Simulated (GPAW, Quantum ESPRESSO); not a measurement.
# YOF (R-3m): the O K absorption edge

What does one-electron theory with a core hole give for the O K edge of YOF (R-3m)?

Program: GPAW 26.7.0. Level of theory: X-ray absorption from dipole matrix elements to empty bands, plane-wave PAW LDA. Results are calculated unless marked as measured.

This is a report of a sequence of runs, with most program output left out.

### Step 1. Starting point

The structure is trigonal, space group R-3m (No. 166). The conventional cell has a = 3.797 Å, b = 3.797 Å, c = 18.890 Å, α = 90.00°, β = 90.00°, γ = 120.00°. Nearest to Y lie 4 O at 2.24 to 2.35 Å and 4 F at 2.41 to 2.47 Å. F has 4 Y at 2.41 to 2.47 Å nearest. Nearest to O lie 4 Y at 2.24 to 2.35 Å. Farther neighbours and most contacts between anions are not listed.

### Step 2. The field without a hole

The ground state comes first: it tells whether the system has a gap, which decides how the excited electron is treated.

The input, scf.py:

```python
import numpy as np
from ase import Atoms
from ase.parallel import parprint, paropen
from gpaw import GPAW, PW, FermiDirac, Mixer, MixerDif, setup_paths
from gpaw.test import gen
setup_paths.insert(0, '.')
gen('O', name='nch1s', xcname='LDA', corehole=(1, 0, 0), write_xml=True)
from gpaw.mpi import world
world.barrier()

atoms = Atoms('Y2F2O2',
    cell=[[1.8985, 1.09609949, 6.29666667],
     [-1.8985, 1.09609949, 6.29666667],
     [0, -2.19219897, 6.29666667]],
    scaled_positions=[[0.7588, 0.7588, 0.7588],
     [0.2412, 0.2412, 0.2412],
     [0.628, 0.628, 0.628],
     [0.372, 0.372, 0.372],
     [0.883, 0.883, 0.883],
     [0.117, 0.117, 0.117]],
    pbc=True)
atoms.calc = calc = GPAW(legacy_gpaw=True, mode=PW(500, force_complex_dtype=True), xc='LDA', setups={4: 'nch1s'},
    kpts={'size': (8, 8, 8), 'gamma': True}, occupations=FermiDirac(0.05),
    charge=0, mixer=Mixer(0.1, 5, 50), maxiter=150,
    convergence={'density': 0.0001, 'eigenstates': 1e-6}, txt='scf.txt')
energy = atoms.get_potential_energy() + calc.get_reference_energy()
ef = calc.get_fermi_level()
out = dict(energy=energy, fermi=ef, forces=atoms.get_forces().tolist())
parprint(f'all-electron energy {energy:.4f} eV, Fermi level {ef:.4f} eV')
ev = np.array([[calc.get_eigenvalues(k, s) for k in range(len(calc.get_ibz_k_points()))] for s in range(calc.get_number_of_spins())])
out['homo'], out['lumo'], out['counts'] = ev[ev < ef].max(), ev[ev > ef].min(), sorted(set((ev < ef).sum((0, 2)).tolist()))
out['filled'] = (ev[:, 0] < ef).sum(1).tolist()
import json
with paropen('out.json', 'w') as f:
    json.dump(out, f)
```

Launch:

```
OMP_NUM_THREADS=1 mpirun -n 4 gpaw python scf.py
```

Run time: 2.1 min. Hardware: 4 MPI ranks of Arm Neoverse V2, shared host; peak memory 0.33 GiB.

The mesh shows a gap of 4.86 eV, so the hole is first treated in a charged cell, without the excited electron.

### Step 3. Spectrum without a core hole, O atom 5

This cheap baseline ignores the attraction of the hole: it shows the absorber's empty states as they are in the ground state. The data set with a hole of occupation 0 only carries the core orbital.

The absorber has 3 Y at 2.24 Å and 1 Y at 2.35 Å (distorted tetrahedral, site symmetry 3m).

The input, xas.py:

```python
import numpy as np
from ase import Atoms
from ase.parallel import parprint, paropen
from gpaw import GPAW, PW, FermiDirac, Mixer, MixerDif, setup_paths
from gpaw.test import gen
setup_paths.insert(0, '.')
gen('O', name='nch1s', xcname='LDA', corehole=(1, 0, 0), write_xml=True)
from gpaw.mpi import world
world.barrier()

atoms = Atoms('Y2F2O2',
    cell=[[1.8985, 1.09609949, 6.29666667],
     [-1.8985, 1.09609949, 6.29666667],
     [0, -2.19219897, 6.29666667]],
    scaled_positions=[[0.7588, 0.7588, 0.7588],
     [0.2412, 0.2412, 0.2412],
     [0.628, 0.628, 0.628],
     [0.372, 0.372, 0.372],
     [0.883, 0.883, 0.883],
     [0.117, 0.117, 0.117]],
    pbc=True)
atoms.calc = calc = GPAW(legacy_gpaw=True, mode=PW(500, force_complex_dtype=True), xc='LDA', setups={4: 'nch1s'},
    kpts={'size': (8, 8, 8), 'gamma': True}, occupations=FermiDirac(0.02),
    charge=0, mixer=Mixer(0.1, 5, 50), maxiter=150,
    convergence={'density': 0.0001, 'eigenstates': 1e-6}, txt='scf.txt')
energy = atoms.get_potential_energy() + calc.get_reference_energy()
ef = calc.get_fermi_level()
out = dict(energy=energy, fermi=ef, forces=atoms.get_forces().tolist())
parprint(f'all-electron energy {energy:.4f} eV, Fermi level {ef:.4f} eV')
ev = np.array([[calc.get_eigenvalues(k, s) for k in range(len(calc.get_ibz_k_points()))] for s in range(calc.get_number_of_spins())])
out['homo'], out['lumo'], out['counts'] = ev[ev < ef].max(), ev[ev > ef].min(), sorted(set((ev < ef).sum((0, 2)).tolist()))
out['filled'] = (ev[:, 0] < ef).sum(1).tolist()

from ase.units import Ha
from gpaw.xas import dipole_matrix_elements
nb = int(calc.get_number_of_electrons() / 2) + 60
top, nb = nb, nb + 8 + nb // 12
nscf = calc.fixed_density(kpts={'size': (6, 6, 6), 'gamma': True}, nbands=nb,
    convergence={'bands': top, 'eigenstates': 5e-3}, maxiter=60, txt='nscf.txt')
cell = atoms.cell.array
ops = [cell.T @ U.T @ np.linalg.inv(cell.T) for U in nscf.wfs.kd.symmetry.op_scc]
filled = [24]  # bands filled in the ground state, by spin
E = np.arange(-25, 34, 0.1)
fwhm = np.interp(E, [4, 25], [0.9, 3.5])
Y, X, zero, highest = 0, 0, 1e9, 1e9
for spin in range(nscf.get_number_of_spins()):
    wfs = nscf.wfs
    mine = wfs.bd.get_slice()  # this rank's bands
    A = dipole_matrix_elements(wfs.setups[4])
    eps = np.zeros((wfs.kd.nibzkpts, nb))
    d = np.zeros((3, A.shape[1], wfs.kd.nibzkpts, nb), complex)
    for kpt in wfs.kpt_u:
        if kpt.s == spin and 4 in kpt.P_ani:
            eps[kpt.k, mine] = kpt.eps_n * Ha
            d[:, :, kpt.k, mine] = (kpt.weight * wfs.nspins / 2) ** 0.5 * np.inner(A, kpt.P_ani[4])
    world.sum(eps)
    world.sum(d)
    T = np.einsum('amkn,bmkn->abkn', d, d.conj()).real
    T = sum(np.einsum('ai,ijkn,bj->abkn', R, T, R) for R in ops) / len(ops)
    empty = np.ones_like(eps, bool) & (np.arange(nb) >= filled[spin])
    zero, highest = min(zero, eps[empty].min()), min(highest, eps[:, top - 1].min())
    lines = [(eps, T, empty)] if spin == 0 else lines + [(eps, T, empty)]
for eps, T, empty in lines:
    f = np.einsum('aakn->akn', T).reshape(3, -1)
    x = eps.ravel() - zero
    w = np.interp(x, E, fwhm) / 2.35482
    g = np.exp(-0.5 * ((E[:, None] - x) / w) ** 2) / (w * (2 * np.pi) ** 0.5)
    Y = Y + (f * empty.ravel()) @ g.T
    X = X + (f * ~empty.ravel()) @ g.T
out.update(E=E.round(2).tolist(), xas=Y.tolist(), xes=X.tolist(), zero=zero, valid=highest - zero, nk=len(eps), nb=nb)
for i in range(0, len(E), 10):
    parprint(f'{E[i]:7.2f}', *(f'{v:10.3e}' for v in Y[:, i]))
import json
with paropen('out.json', 'w') as f:
    json.dump(out, f)
```

Launch:

```
OMP_NUM_THREADS=1 mpirun -n 4 gpaw python xas.py
```

Wall time 3.4 min (4 MPI ranks); peak memory 0.48 GiB.

The O K spectrum, O atom 5, no core hole (energy from the lowest empty level; intensity scaled to a mean of 1 over the first 20 eV; polarised curves are means over the symmetry-equivalent atoms):

```tsv
E (eV)	isotropic	ε ⊥ c	ε ∥ c
-2.0	0.00	0.00	0.00
-1.4	0.00	0.00	0.00
-0.8	0.01	0.02	0.00
-0.2	0.25	0.34	0.08
0.4	0.90	1.09	0.51
1.0	0.98	1.02	0.90
1.6	1.05	0.69	1.78
2.2	1.24	0.85	2.02
2.8	0.91	0.72	1.29
3.4	0.70	0.50	1.11
4.0	1.30	0.99	1.93
4.6	2.36	2.35	2.39
5.2	2.66	3.17	1.62
5.8	1.78	2.13	1.08
6.4	0.79	0.74	0.89
7.0	0.47	0.40	0.61
7.6	0.63	0.66	0.55
8.2	0.90	1.03	0.64
8.8	1.00	1.14	0.74
9.4	0.97	1.06	0.79
10.0	0.95	0.99	0.87
10.6	1.07	1.08	1.03
11.2	1.15	1.16	1.11
11.8	1.05	1.06	1.03
12.4	0.93	0.90	0.99
13.0	0.88	0.80	1.05
13.6	0.88	0.79	1.07
14.2	0.86	0.81	0.97
14.8	0.81	0.80	0.83
15.4	0.74	0.74	0.73
16.0	0.68	0.68	0.68
16.6	0.64	0.65	0.63
17.2	0.65	0.67	0.59
17.8	0.69	0.75	0.58
18.4	0.76	0.83	0.62
19.0	0.84	0.89	0.72
19.6	0.87	0.88	0.84
20.2	0.83	0.80	0.91
20.8	0.75	0.67	0.90
21.4	0.64	0.55	0.82
22.0	0.56	0.48	0.73
22.6	0.51	0.44	0.66
23.2	0.49	0.43	0.61
23.8	0.48	0.43	0.58
24.4	0.47	0.43	0.55
25.0	0.47	0.44	0.53
25.6	0.48	0.46	0.50
26.2	0.51	0.51	0.50
26.8	0.56	0.59	0.52
27.4	0.63	0.68	0.55
28.0	0.70	0.75	0.60
28.6	0.75	0.80	0.64
29.2	0.76	0.82	0.65
29.8	0.76	0.82	0.65
30.4	0.76	0.81	0.65
31.0	0.77	0.83	0.65
31.6	0.79	0.86	0.67
```

Main maxima below 24 eV (height): 0.7 eV (1.03), 2.1 eV (1.25), 5.0 eV (2.69), 8.9 eV (1.00), 11.2 eV (1.15) and 19.6 eV (0.87). A K edge sees empty p states; the first features are O p mixed into the empty d states of the Y neighbours, and the broad ones above probably into the cations' higher empty bands.

The same matrix elements for filled bands give the O K emission of O atom 5 (ground-state approximation; energy from the lowest empty level, largest value 1):

```tsv
E (eV)	emission
-24.00	0.01
-23.25	0.00
-22.50	0.00
-21.75	0.00
-21.00	0.00
-20.25	0.00
-19.50	0.00
-18.75	0.00
-18.00	0.00
-17.25	0.00
-16.50	0.00
-15.75	0.00
-15.00	0.00
-14.25	0.00
-13.50	0.00
-12.75	0.00
-12.00	0.00
-11.25	0.00
-10.50	0.00
-9.75	0.01
-9.00	0.05
-8.25	0.09
-7.50	0.06
-6.75	0.36
-6.00	0.97
-5.25	0.96
-4.50	0.25
-3.75	0.00
-3.00	0.00
-2.25	0.00
-1.50	0.00
-0.75	0.00
0.00	0.00
0.75	0.00
1.50	0.00
2.25	0.00
3.00	0.00
```

Emission maxima: -5.6 eV (1.00).

### Step 4. Supercell without a hole, the energy reference

The photon energy needs a difference of total energies, so the cell and mesh of the coming hole run are first run without a hole.

Edit scf.py of step 2 so:

```diff
@@ -10,15 +10,27 @@
 
-atoms = Atoms('Y2F2O2',
-    cell=[[1.8985, 1.09609949, 6.29666667],
-     [-1.8985, 1.09609949, 6.29666667],
-     [0, -2.19219897, 6.29666667]],
-    scaled_positions=[[0.7588, 0.7588, 0.7588],
-     [0.2412, 0.2412, 0.2412],
-     [0.628, 0.628, 0.628],
-     [0.372, 0.372, 0.372],
-     [0.883, 0.883, 0.883],
-     [0.117, 0.117, 0.117]],
+atoms = Atoms('Y6F6O6',
+    cell=[[-5.6955, -3.28829846, 0],
+     [5.6955, -3.28829846, 0],
+     [1.8985, 1.09609949, 6.29666667]],
+    scaled_positions=[[0.7588, 0, 0.2764],
+     [0.42546667, 0.33333333, 0.2764],
+     [0.09213333, 0.66666667, 0.2764],
+     [0.2412, 0, 0.7236],
+     [0.90786667, 0.33333333, 0.7236],
+     [0.57453333, 0.66666667, 0.7236],
+     [0.628, 0, 0.884],
+     [0.29466667, 0.33333333, 0.884],
+     [0.96133333, 0.66666667, 0.884],
+     [0.372, 0, 0.116],
+     [0.03866667, 0.33333333, 0.116],
+     [0.70533333, 0.66666667, 0.116],
+     [0.883, 0, 0.649],
+     [0.54966667, 0.33333333, 0.649],
+     [0.21633333, 0.66666667, 0.649],
+     [0.117, 0, 0.351],
+     [0.78366667, 0.33333333, 0.351],
+     [0.45033333, 0.66666667, 0.351]],
     pbc=True)
-atoms.calc = calc = GPAW(legacy_gpaw=True, mode=PW(500, force_complex_dtype=True), xc='LDA', setups={4: 'nch1s'},
-    kpts={'size': (8, 8, 8), 'gamma': True}, occupations=FermiDirac(0.05),
+atoms.calc = calc = GPAW(legacy_gpaw=True, mode=PW(500, force_complex_dtype=True), xc='LDA', setups={12: 'nch1s'},
+    kpts={'size': (3, 3, 3), 'gamma': True}, occupations=FermiDirac(0.02),
     charge=0, mixer=Mixer(0.1, 5, 50), maxiter=150,
```

Launch:

```
OMP_NUM_THREADS=1 mpirun -n 4 gpaw python scf.py
```

Elapsed: 73 s, on 4 MPI ranks; peak memory 0.39 GiB.

Reference energy: -580438.471 eV with the cores included.

### Step 5. Spectrum with FCH, O atom 5

The holes are 6.6 Å apart. In GPAW the data set carries the hole's charge, so charge=0 means a charged cell and charge=-1 a neutral one. The excited electron is left out and a uniform background balances the charge. After the field has converged, empty bands are computed with the density fixed and the dipole matrix elements are summed.

Edit xas.py of step 3 so:

```diff
@@ -6,3 +6,3 @@
 setup_paths.insert(0, '.')
-gen('O', name='nch1s', xcname='LDA', corehole=(1, 0, 0), write_xml=True)
+gen('O', name='fch1s', xcname='LDA', corehole=(1, 0, 1), write_xml=True)
 from gpaw.mpi import world
@@ -10,15 +10,27 @@
 
-atoms = Atoms('Y2F2O2',
-    cell=[[1.8985, 1.09609949, 6.29666667],
-     [-1.8985, 1.09609949, 6.29666667],
-     [0, -2.19219897, 6.29666667]],
-    scaled_positions=[[0.7588, 0.7588, 0.7588],
-     [0.2412, 0.2412, 0.2412],
-     [0.628, 0.628, 0.628],
-     [0.372, 0.372, 0.372],
-     [0.883, 0.883, 0.883],
-     [0.117, 0.117, 0.117]],
+atoms = Atoms('Y6F6O6',
+    cell=[[-5.6955, -3.28829846, 0],
+     [5.6955, -3.28829846, 0],
+     [1.8985, 1.09609949, 6.29666667]],
+    scaled_positions=[[0.7588, 0, 0.2764],
+     [0.42546667, 0.33333333, 0.2764],
+     [0.09213333, 0.66666667, 0.2764],
+     [0.2412, 0, 0.7236],
+     [0.90786667, 0.33333333, 0.7236],
+     [0.57453333, 0.66666667, 0.7236],
+     [0.628, 0, 0.884],
+     [0.29466667, 0.33333333, 0.884],
+     [0.96133333, 0.66666667, 0.884],
+     [0.372, 0, 0.116],
+     [0.03866667, 0.33333333, 0.116],
+     [0.70533333, 0.66666667, 0.116],
+     [0.883, 0, 0.649],
+     [0.54966667, 0.33333333, 0.649],
+     [0.21633333, 0.66666667, 0.649],
+     [0.117, 0, 0.351],
+     [0.78366667, 0.33333333, 0.351],
+     [0.45033333, 0.66666667, 0.351]],
     pbc=True)
-atoms.calc = calc = GPAW(legacy_gpaw=True, mode=PW(500, force_complex_dtype=True), xc='LDA', setups={4: 'nch1s'},
-    kpts={'size': (8, 8, 8), 'gamma': True}, occupations=FermiDirac(0.02),
+atoms.calc = calc = GPAW(legacy_gpaw=True, mode=PW(500, force_complex_dtype=True), xc='LDA', setups={12: 'fch1s'},
+    kpts={'size': (3, 3, 3), 'gamma': True}, occupations=FermiDirac(0.02),
     charge=0, mixer=Mixer(0.1, 5, 50), maxiter=150,
@@ -35,5 +47,5 @@
 from gpaw.xas import dipole_matrix_elements
-nb = int(calc.get_number_of_electrons() / 2) + 60
+nb = int(calc.get_number_of_electrons() / 2) + 173
 top, nb = nb, nb + 8 + nb // 12
-nscf = calc.fixed_density(kpts={'size': (6, 6, 6), 'gamma': True}, nbands=nb,
+nscf = calc.fixed_density(kpts={'size': (4, 4, 3), 'gamma': True}, nbands=nb,
     convergence={'bands': top, 'eigenstates': 5e-3}, maxiter=60, txt='nscf.txt')
@@ -41,4 +53,4 @@
 ops = [cell.T @ U.T @ np.linalg.inv(cell.T) for U in nscf.wfs.kd.symmetry.op_scc]
-filled = [24]  # bands filled in the ground state, by spin
-E = np.arange(-25, 34, 0.1)
+filled = [72]  # bands filled in the ground state, by spin
+E = np.arange(-6, 34, 0.1)
 fwhm = np.interp(E, [4, 25], [0.9, 3.5])
@@ -48,3 +60,3 @@
     mine = wfs.bd.get_slice()  # this rank's bands
-    A = dipole_matrix_elements(wfs.setups[4])
+    A = dipole_matrix_elements(wfs.setups[12])
     eps = np.zeros((wfs.kd.nibzkpts, nb))
@@ -52,5 +64,5 @@
     for kpt in wfs.kpt_u:
-        if kpt.s == spin and 4 in kpt.P_ani:
+        if kpt.s == spin and 12 in kpt.P_ani:
             eps[kpt.k, mine] = kpt.eps_n * Ha
-            d[:, :, kpt.k, mine] = (kpt.weight * wfs.nspins / 2) ** 0.5 * np.inner(A, kpt.P_ani[4])
+            d[:, :, kpt.k, mine] = (kpt.weight * wfs.nspins / 2) ** 0.5 * np.inner(A, kpt.P_ani[12])
     world.sum(eps)
```

Launch:

```
OMP_NUM_THREADS=1 mpirun -n 4 gpaw python xas.py
```

Elapsed: 5 min, on 4 MPI ranks; peak memory 0.7 GiB.

[end of part 1 of 2]

[Logs are printed without paths, hosts, clocks, repeated set-up lines and the standing remarks that a program may print on its own settings, such as how far it seeks lower states.]

[Hosts, paths, dates, database ids (printed as entryN), source tags and the programs' standing remarks are cut or masked in the printed files.]

[Lists of maxima count a maximum above −3 eV only where it reaches 4 % of the highest in the window and stands out from its surroundings by 2 % of it (1.5 % where it reaches 55 %); shoulders and weaker maxima are passed over, and of the rest the first, up to two pre-edge ones and the few strongest are named.]

[This study's Quantum ESPRESSO runs used version 7.5.]
